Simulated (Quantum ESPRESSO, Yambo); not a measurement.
# CdTe (F-43m): Bethe-Salpeter spectra with Yambo, part 3 of 3

Aim: the absorption spectrum of CdTe (F-43m) with electron-hole interaction, and what each part of the kernel does.

Quantum ESPRESSO 7.5 and Yambo 5.3.0; PBE and many-body steps on it, plane waves. Known limits of the many-body steps: not at the basis limit; no spin-orbit coupling; coarse k mesh; bindings not settled in the k mesh.

So far. Step 10 (Finite momentum (q 3)): The lowest state lies at 2.390 eV.

The database entry behind the starting cell differs from later determinations by our own check (an axis about 1.1 % short against later determinations), so it need not match the best structure at ambient conditions.

## (12) Solver that the build lacks

Level of this step: Bethe-Salpeter equation on PBE with a scissors shift, plane waves, norm-conserving pseudopotentials (Yambo).

bse10.in reads:

```
optics
bss
bse
em1s
dipoles
rim_cut
RandQpts= 1000000
RandGvec= 1 RL
Chimod= "HARTREE"
BSKmod= "SEX"
BSEmod= "resonant"
BSSmod= "s"
BSENGexx= 30 Ry
BSENGBlk= 6 Ry
% BSEQptR
 1 | 1 |
%
% BSEBands
 20 | 27 |
%
% BEnRange
 0 | 5 | eV
%
% BDmRange
 0.1 | 0.1 | eV
%
BEnSteps= 101
% BLongDir
 1 | 0 | 0 |
%
% BndsRnXs
 1 | 91 |
%
NGsBlkXs= 6 Ry
% LongDrXs
 1 | 1 | 1 |
%
% KfnQP_E
 0.801 | 1.0 | 1.0 |
%
WRbsWF
```

The run is started by

```sh
$ OMP_NUM_THREADS=1 mpirun -n 4 yambo -F bse10.in -J bse10,bse3_W -C bse10 > bse10.log
```

The program printed:

```text
 Yambo, version 5.3.0

 [02] CORE Variables Setup
 =========================

  [... cell, symmetries and grids as in the set-up ...]

  [02.05] Energies & Occupations
  ==============================

  [X] === General ===
  [X] Electronic Temperature                        :  0.000000  0.000000 [eV K]
  [X] Bosonic    Temperature                        :  0.000000  0.000000 [eV K]
  [X] Finite Temperature mode                       : no
  [X] El. density                                   :  0.66825E+24 [cm-3]
  [X] Fermi Level                                   :  8.767355 [eV]

  [X] === Gaps and Widths ===
  [X] Conduction Band Min                           :  0.870059 [eV]
  [X] Valence Band Max                              :  0.000000 [eV]
  [X] Filled Bands                                  :  22
  [X] Empty Bands                                   :   23  171
  [X] Direct Gap                                    :  0.870059 [eV]
  [X] Direct Gap localized at k                     :  1
  [X] Indirect Gap                                  :  0.870059 [eV]
  [X] Indirect Gap between kpts                     :  1  1
  [X] Last valence band width                       :  2.333765 [eV]
  [X] 1st conduction band width                     :  3.502416 [eV]

 [03] Transferred momenta grid and indexing
 ==========================================

 IBZ Q-points                                      :   8
 BZ  Q-points                                      :   64

 K/Q-points units:
 rlu = crystal or reduced units; cc = cartesian coordinates; iku = interal k-units

 Q [1]          [rlu]:  0.000000  0.000000  0.000000
 Q [2]          [rlu]: -0.91950E-18 -0.91950E-18  0.25000
 Q [3]          [rlu]:  0.18390E-17  0.18390E-17 -0.50000
[...]
[K+QP] === Gaps and Widths ===
  [K+QP] Conduction Band Min                        :  1.671059 [eV]
  [K+QP] Valence Band Max                           :  0.000000 [eV]
  [K+QP] Filled Bands                               :  22
  [K+QP] Empty Bands                                :   23  171
  [K+QP] Direct Gap                                 :  1.671059 [eV]
  [K+QP] Direct Gap localized at k                  :  1
  [K+QP] Indirect Gap                               :  1.671059 [eV]
  [K+QP] Indirect Gap between kpts                  :  1  1
  [K+QP] Last valence band width                    :  2.333765 [eV]
  [K+QP] 1st conduction band width                  :  3.502416 [eV]

  [coarse-grid] Minimum Bare Gap        [ev]:  0.870059
  [coarse-grid] Minimum Gap Correction  [ev]:  0.801000

  Eqp @ K [1]
  -158.7964 -108.8240 -108.8240 -108.8240 -102.2587  -63.3139  -63.3139  -63.3139
  -36.10317 -36.10317 -36.10317 -36.09420 -36.09420 -11.36809  -8.39856  -8.39856
   -8.3986      -8.1134      -8.1134     -0.35573E-09 -0.18909E-09   0.0000       1.6711       5.3977
[...]
Eqp @ K [2]
[...]
Eqp @ K [3]
[...]
Eqp @ K [4]
[...]
Eqp @ K [5]
[...]
[... 2 further k-points ...]
  Eqp @ K [8]
[...]
15.98580  16.13131  17.17191  18.01737  18.26157  20.02881  20.72068  21.26093
   21.73267  22.23134  22.75002  22.90779  23.30895  24.33886  27.65212  27.79845

 [06] Dipoles
 ============

  [06.01] Setup: observables and procedures
  =========================================

  [WARNING] [r,Vnl^pseudo] included in position and velocity dipoles.

  [WARNING] In case H contains other non local terms, these are neglected

 [07] Static Dielectric Matrix
 =============================

    [08.01.05.02] Main kernel loop
    ==============================

    [08.01.05.03] Wave-Function Phases
    ==================================

    [BSE] WF phases found       :  54.49219 [o/o]

   [08.01.06] BSE solver(s) @q1
   ============================

 [11] Game Over & Game summary
```

The run ended normally, though the input holds a fault or crude settings.

The fault put into this input: solver that the build lacks.

## (13) Empty states on the mesh, 6×6×6 mesh, 59 bands

This step: Quantum ESPRESSO 7.5; DFT, PBE, plane waves, norm-conserving pseudopotentials.

pw.in reads:

```
&control
  calculation = 'nscf'
  prefix = 'x'
  outdir = 'o'
  pseudo_dir = 'pseudo'
/
&system
  ibrav = 0
  nat = 2
  ntyp = 2
  ecutwfc = 94.0
  nbnd = 59
  force_symmorphic = .true.
/
&electrons
  conv_thr = 1e-9
  electron_maxstep = 80
  diago_full_acc = .true.
  diago_thr_init = 5e-6
/
ATOMIC_SPECIES
  Cd 112.41 Cd.upf
  Te 127.6 Te.upf
CELL_PARAMETERS angstrom
  -0.0000000000 3.2050000000 3.2050000000
  3.2050000000 -0.0000000000 3.2050000000
  3.2050000000 3.2050000000 -0.0000000000
ATOMIC_POSITIONS crystal
  Cd 0.0000000000 0.0000000000 0.0000000000
  Te 0.2500000000 0.2500000000 0.2500000000
K_POINTS automatic
  6 6 6 0 0 0
```

The run is started by

```sh
$ OMP_NUM_THREADS=1 mpirun -n 4 pw.x -nk 4 -in pw.in > pw.out
```

The program printed:

```text
[banner, memory and clock lines left out]
Program PWSCF v.7.5 starts

     Atomic positions and unit cell read from directory:
     o/x.save/

     Message from routine setup:
     using ibrav=0 with symmetry is DISCOURAGED, use correct ibrav instead

     G-vector sticks info

     bravais-lattice index     =            0
     lattice parameter (alat)  =       8.5653  a.u.
     unit-cell volume          =     444.3352 (a.u.)^3
     number of atoms/cell      =            2
     number of atomic types    =            2
     number of electrons       =        44.00
[...]
-150.0291-100.0567-100.0567-100.0567 -93.4913 -54.5465 -54.5465 -54.5465
[...]
41.2558  41.2559  42.7069

          k = 0.2357 0.2357-0.2357 (  6814 PWs)   bands (ev):

  -150.0291-100.0567-100.0567-100.0567 -93.4913 -54.5466 -54.5465 -54.5465
[...]
30.8771  30.8909  32.6201  32.6201  33.7393  34.9116  35.3580  35.3580
    35.6813  35.8090  37.6072  37.6072  37.8730  39.1059  39.1059  41.3656
    41.3656  42.2832  42.5721

          k =-0.3536-0.3536 0.3536 (  6850 PWs)   bands (ev):

     [... further k-points ...]

     highest occupied, lowest unoccupied level (ev):     8.7674    9.6374

     XML data file, pseudopotentials, collected wavefunctions
```

The job ended after 19 s (4 MPI ranks; peak memory 0.39 GiB).

Numbers from this step:

| Property | Result |
| --- | --- |
| gap | 0.8701 eV |
| k of the valence top | 0, 0, 0 |
| k of the conduction bottom | 0, 0, 0 |
| least direct gap | 0.8701 eV |
| k points computed | 16 |
| lowest point of the top converged band, above the valence top | 32.98 eV |

On this mesh the gap is 0.870 eV.

## (14) Conversion and set-up

This step: Yambo 5.3.0; conversion and set-up on PBE, plane waves, norm-conserving pseudopotentials.

The run is started by

```sh
$ (cd o/x.save; p2y > p2y.log; mv SAVE ../..); yambo > setup.log
```

The program printed:

```text
 Yambo, version 5.3.0

 [02] CORE Variables Setup
 =========================

  [02.01] Unit cells
  ==================

  Cell kind             :  FCC
  Atoms in the cell     :  Cd  Te
  number of Cd atoms    :  1
  number of Te atoms    :  1

  List of atomic masses
  Mass of Cd    :  112.4100
  Mass of Te    :  127.6000

  List of atomic coordinates    : [cc]
  Cd1       :  0.000000  0.000000  0.000000  order 1
  Te1       :  3.028286  3.028286  3.028286  order 2

  Alat factors          :  6.056572  6.056572  6.056572 [a.u.]
  Direct lattice volume :  444.3352 [a.u.]
[...]
Q [ 1]         [rlu]:  0.000000  0.000000  0.000000
 Q [ 2]         [rlu]: -0.12804E-17 -0.12804E-17  0.16667
 Q [ 3]         [rlu]: -0.25607E-17 -0.25607E-17  0.33333
[...]
Q [ 8]         [rlu]:  0.18390E-17  0.16667     -0.33333
 Q [ 9]         [rlu]:  0.35618E-17  0.16667     -0.16667
 Q [10]         [rlu]:  0.12521E-16  0.33333      0.33333
     [... 4 further rows ...]
 Q [15]         [rlu]:  0.166667  0.333333 -0.333333
 Q [16]         [rlu]:  0.166667 -0.500000 -0.333333

  [03.01] X indexes
  =================

   [03.01.01] Sigma indexes
   ========================

 [06] Game Over & Game summary
```

## (15) k mesh (6×6×6)

This step: Bethe-Salpeter equation on PBE with a scissors shift, plane waves, norm-conserving pseudopotentials.

bse12.in, as its differences from bse10.in of step 12:

```diff
@@ -11,5 +11,5 @@
 BSEmod= "resonant"
-BSSmod= "s"
+BSSmod= "d"
 BSENGexx= 30 Ry
-BSENGBlk= 6 Ry
+BSENGBlk= 4 Ry
 % BSEQptR
@@ -31,5 +31,5 @@
 % BndsRnXs
- 1 | 91 |
+ 1 | 59 |
 %
-NGsBlkXs= 6 Ry
+NGsBlkXs= 4 Ry
 % LongDrXs
```

The run is started by

```sh
$ OMP_NUM_THREADS=1 mpirun -n 4 yambo -F bse12.in -J bse12 -C bse12 > bse12.log
```

The program printed:

```text
 Yambo, version 5.3.0

 [02] CORE Variables Setup
 =========================

  [... cell, symmetries and grids as in the set-up ...]

  [02.05] Energies & Occupations
  ==============================

  [X] === General ===
  [X] Electronic Temperature                        :  0.000000  0.000000 [eV K]
  [X] Bosonic    Temperature                        :  0.000000  0.000000 [eV K]
  [X] Finite Temperature mode                       : no
  [X] El. density                                   :  0.66825E+24 [cm-3]
[...]
[08.01.04] Independent Particles properties @q1
   ===============================================

   ==========================================================

   [BSE] Exchange components :  1291
   [BSE] Correlation components :   65  283

    [08.01.05.01] Screened interaction header I/O
    =============================================

    [08.01.05.02] Main kernel loop
    ==============================

    [08.01.05.03] Wave-Function Phases
    ==================================

    [BSE] WF phases found       :  67.41536 [o/o]

   [08.01.06] BSE solver(s) @q1
   ============================

   [08.01.07] Diago Solver @q1
   ===========================

 [11] Game Over & Game summary
```

This step gave:

- transitions in the window: 3240
- direct gap of the transition levels: 1.671 eV
- lowest state: 1.543 eV
- first strong exciton (over a fiftieth of the strongest listed): 1.543 eV
- binding of the lowest state below the direct gap: 0.1277 eV
- Coulomb term of one mesh cell: 0.1470 eV

The binding is 0.87 times the screened Coulomb term of one mesh cell (0.15 eV), so it is not shown settled.

The lowest state lies at 1.543 eV, 0.128 eV under the direct gap.

## (16) The runs together

```csv
run,mesh,transitions,broadening (eV),direct gap (eV),lowest state (eV),binding (eV),mesh cell's term (eV),tallest peak (eV),height
excitons,4×4×4,960,0.1,1.671,1.569,0.102,0.120,1.55,60.0
levels from G0W0,4×4×4,960,0.1,1.671,1.569,0.102,0.120,1.55,59.8
triplet (no exchange term),4×4×4,960,0.1,1.671,1.554,0.117,0.120,-,-
beyond Tamm-Dancoff,4×4×4,960,0.1,1.671,1.569,0.102,0.120,1.55,59.3
finite momentum (q 2),4×4×4,960,0.1,-,2.026,-,-,4.40,9.15
finite momentum (q 3),4×4×4,960,0.1,-,2.390,-,-,-,-
RPA with local fields (no direct term),4×4×4,960,0.1,1.671,-,-,-,1.70,50.4
k mesh (6×6×6),6×6×6,3240,0.1,1.671,1.543,0.128,0.147,2.80,22.2
```

## (17) Outcome

```yaml
excitons: lowest state 1.569 eV (not settled in the k mesh)
levels_from_g0w0: lowest state 1.569 eV (not settled in the k mesh)
triplet_no_exchange_term: lowest state 1.554 eV (not settled in the k mesh)
beyond_tamm_dancoff: lowest state 1.569 eV (not settled in the k mesh)
finite_momentum_q_2: lowest state 2.026 eV (not settled in the k mesh)
finite_momentum_q_3: lowest state 2.390 eV (not settled in the k mesh)
rpa_with_local_fields_no_direct_term: tallest peak 1.7 eV
k_mesh_6x6x6: lowest state 1.543 eV (not settled in the k mesh)
```

On the 4×4×4 mesh the lowest exciton lies at 1.569 eV, 0.102 eV below the direct gap; one cell of the mesh carries a screened Coulomb term of 0.12 eV, so this binding is not shown settled. Levels from G0W0, against «excitons (4×4×4)»: the lowest state stays within 0.01 eV (keys changed: KfnQP_E, BEnRange and BEnSteps). Triplet (no exchange term), against «excitons (4×4×4)»: the lowest state moves by −0.016 eV (keys changed: BSENGexx, BEnRange and BEnSteps). Triplets are dark. Beyond Tamm-Dancoff, against «excitons (4×4×4)»: the lowest state stays within 0.01 eV (keys changed: BSEmod, BEnRange and BEnSteps). Finite momentum (q 2), against «excitons (4×4×4)»: the lowest state moves by +0.457 eV (keys changed: BSEQptR, BEnRange and BEnSteps). Finite momentum (q 3), against «excitons (4×4×4)»: the lowest state moves by +0.820 eV (keys changed: BSEQptR, BEnRange and BEnSteps). RPA with local fields (no direct term), against «excitons (4×4×4)»: the tallest peak goes from 1.55 eV to 1.70 eV (keys changed: BSKmod, BSSmod and BSHayTrs). k mesh (6×6×6), against «excitons (4×4×4)»: the lowest state moves by −0.026 eV (keys changed: BndsRnXs, NGsBlkXs, BSENGBlk, BEnRange, BEnSteps and the mesh). A rigid shift treats all transitions alike. In the G0W0 table the openings from the upper filled bands to the empty bands at the same k run from +0.55 to +1.23 eV (median +0.84), where the shift is +0.80 eV, so peaks stand off by such differences. Lines within a few meV of each other can be one level split by numerical noise, or distinct levels. Screening is static and electronic alone, and only transitions inside the band window count. The many-body steps are scalar-relativistic: spin-orbit coupling is not in them.

[Paths, hosts, dates, memory and timing lines, banners, echoed tables and standing remarks are left out of the program output.]

[Logs are printed without paths, hosts, clocks, repeated set-up lines and the standing remarks that a program may print on its own settings, such as how far it seeks lower states.]

[Runs of the session that timed out or met a known fault of the program may be left out.]

[Hosts, paths, dates, database ids (printed as entryN), source tags and the programs' standing remarks are cut or masked in the printed files.]
